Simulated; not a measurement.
# The (211) face of fcc Ca (16-atom slab): surface electronic structure, part 2 of 2

How far below the vacuum do the levels of the (211) face of fcc Ca (16-atom slab) lie, and where along the normal do they sit?

DFT, PBEsol, plane-wave PAW, default files, scalar-relativistic.

So far, work function, upper face (eV): step 3 (relaxing the atoms) 2.78.

## Step 4: Layer-resolved bands, DOS and potential (continued)

From the Fermi level. Table of planar mean, electrostatic potential by z:

```
z (Å)  planar mean, electrostatic potential (eV)
    0                                       2.78
    1                                       2.78
    2                                       2.78
    3                                       2.78
    4                                       2.78
    5                                       2.76
    6                                       2.66
    7                                       2.04
    8                                      -1.19
    9                                      -3.46
   10                                      -3.37
   11                                      -2.69
   12                                      -2.84
   13                                      -3.08
   14                                      -2.80
   15                                      -2.84
   16                                      -2.92
   17                                      -2.88
   18                                      -2.73
   19                                      -2.67
   20                                      -3.04
   21                                      -2.83
   22                                      -2.70
   23                                      -3.34
   24                                      -3.52
   25                                      -1.76
   26                                       1.89
   27                                       2.63
   28                                       2.76
   29                                       2.78
   30                                       2.78
   31                                       2.78
   32                                       2.78
```

Sums over each group's atoms; left-over states aren't shared out by site. Site centres, by row:

```
       group  element  shell  occupied states  centre of occupied part (eV)  centre up to the window's top (eV)
     layer 1       Ca     4s            1.506                        -1.598                              -1.301
     layer 1       Ca     3p            5.992                        -23.59                              -23.59
     layer 1       Ca     4p         0.006576                        -1.727                              -1.528
     layer 2       Ca     4s            1.505                        -1.686                              -1.478
     layer 2       Ca     3p             5.99                        -23.29                              -23.29
     layer 2       Ca     4p         0.008078                        -1.805                              -1.676
     layer 3       Ca     4s            1.497                        -1.732                              -1.523
     layer 3       Ca     3p             5.99                        -23.17                              -23.17
     layer 3       Ca     4p         0.008636                         -1.84                              -1.702
      middle       Ca     4s             6.01                        -1.776                              -1.625
      middle       Ca     3p            23.95                        -22.97                              -22.97
      middle       Ca     4p          0.03986                        -1.903                              -1.791
other layers       Ca     4s            13.57                         -1.76                               -1.58
other layers       Ca     3p             53.9                        -23.02                              -23.02
other layers       Ca     4p          0.08769                        -1.901                              -1.777
```

The spectra weight each projected shell by its atomic cross section (Dirac–Hartree–Slater) and angular factor, for linear light with the analyser at 54.7° from the polarisation. Broadening, on top of any smearing of the DOS itself: a Gaussian of 0.6 eV and a Lorentzian of 0.05 eV plus 0.03 times the binding energy (full widths), Fermi edge at 20 K. Each atom is damped by exp[−depth/(λ cos θ)], θ = 0° from the normal, λ from the universal curve. Curves are cut 10 eV under the photon energy, above any shell that the free atom's threshold puts out of reach, or at the lower edge of the window: 11.2 eV at 21.2 eV, 25.6 eV at 40.8 eV, 25.6 eV at 100 eV, 25.6 eV at 1486.7 eV and 25.6 eV at 9251.7 eV. A star in tables and legends marks shells that hold the states left over by the projection (6.2 % of the filled ones), a stand-in for orbitals that the files don't project on. Dipole terms alone, which is rough above 3 keV; no background, satellites or final-state effects.

Share of each shell in the spectrum's area (%), by photon energy:

```
 shell  21.2 eV  40.8 eV  100 eV  1486.7 eV  9251.7 eV
 Ca 4s      7.2      3.0     1.9        3.6       15.2
 Ca 3p      0.0     68.2    90.2       96.2       84.8
Ca 3d*     92.8     28.8     7.8        0.2        0.0
```

Cross sections used, in Mb an electron:

```
 shell  21.2 eV  40.8 eV  100 eV  1486.7 eV  9251.7 eV
 Ca 4s    0.084    0.055   0.018     1.7e-4     2.2e-6
 Ca 3p        -     0.31    0.22     0.0011     3.2e-6
Ca 3d*      3.3      1.6    0.23     3.2e-5     1.3e-8
```

Regions along c: top from 22.1 to 28.7 Å, middle from 14.0 to 19.1 Å.

States with weight above 0.08 nearest the zero at (½,0) of the zone, within the window kept, -3.9 to 1.8 eV (levels that the program groups as degenerate share a row):

```
E (eV)  weight, total  weight, top  weight, middle
 -0.53           2.00         0.45            0.48
 -0.47           2.00         0.18            0.75
 -0.43           2.00         0.29            0.47
 -0.35           2.00         0.27            0.76
 -0.29           2.00         0.45            0.41
 -0.01           2.00         0.41            0.59
  0.08           2.00         0.40            0.53
  0.27           2.00         0.53            0.47
  0.38           2.00         0.38            0.50
  0.52           2.00         0.40            0.64
```

States with weight above 0.08 nearest the zero at (½,½) of the zone, within the window kept, -3.9 to 1.8 eV (levels that the program groups as degenerate share a row):

```
E (eV)  weight, total  weight, top  weight, middle
 -0.56           2.00         0.44            0.55
 -0.17           2.00         0.46            0.67
 -0.06           2.00         0.28            0.79
  0.15           2.00         0.44            0.49
  0.27           2.00         0.56            0.30
  0.43           2.00         0.55            0.17
  0.51           2.00         0.27            0.47
  0.55           2.00         0.31            0.73
  0.60           2.00         0.30            0.94
  0.66           2.00         0.39            0.41
```

The largest force component on a free atom is 0.016 eV/Å, so the atoms are at rest for these settings too. At the Fermi level the DOS is 21.53 states/eV a cell.

## Step 5: Outcome

```
work function : 2.78 eV
```

The Fermi level of the (211) face of fcc Ca (16-atom slab) lies 2.78 eV below the vacuum. Only the strongest levels a point were stored, too few to count surface states. At 21.2 eV the valence spectrum has its highest listed peak within 10.8 eV at 0.2 eV (Ca 3d*). At 1486.7 eV the valence spectrum has its highest listed peak within 13 eV at 0.8 eV (Ca 4s), and the deeper Ca 3p line at 23.1 eV is higher still (without the spin–orbit splitting that a measurement shows). The shell named is the one with most of the intensity, cross sections included, not always the one with most states there. In the main run, from 1486.7 eV towards hard X-rays the Ca 4s share grows by 12 points, as its cross section falls more slowly with photon energy than those of the shells it gains on.

What the underlying runs cost (PBEsol, Ca, cutoff 420 eV), on shared hosts:

| run | atoms | k-mesh | hardware | wall time |
| --- | --- | --- | --- | --- |
| relaxation of atoms | 16 | 10×10×1 | 4 threads of Arm Neoverse V1 | 6.1 min |
| SCF, states at listed k-points, fields at the nuclei and DOS | 16 | 12×12×1 | 4 threads of Arm Neoverse V1 | 6.3 min |
| SCF | 1 | 8×8×8 | 4 threads of Intel Xeon Platinum 8488C (Sapphire Rapids) | 1.4 s |

[Logs are printed without paths, hosts, clocks, repeated set-up lines and the standing remarks that a program may print on its own settings, such as how far it seeks lower states.]

[Hosts, paths, dates, database ids (printed as entryN), source tags and the programs' standing remarks are cut or masked in the printed files.]

[Maps of the electrostatic potential energy from the program leave out the sawtooth potential of an applied field or a dipole correction, so their vacuum need not be flat; work functions include it.]
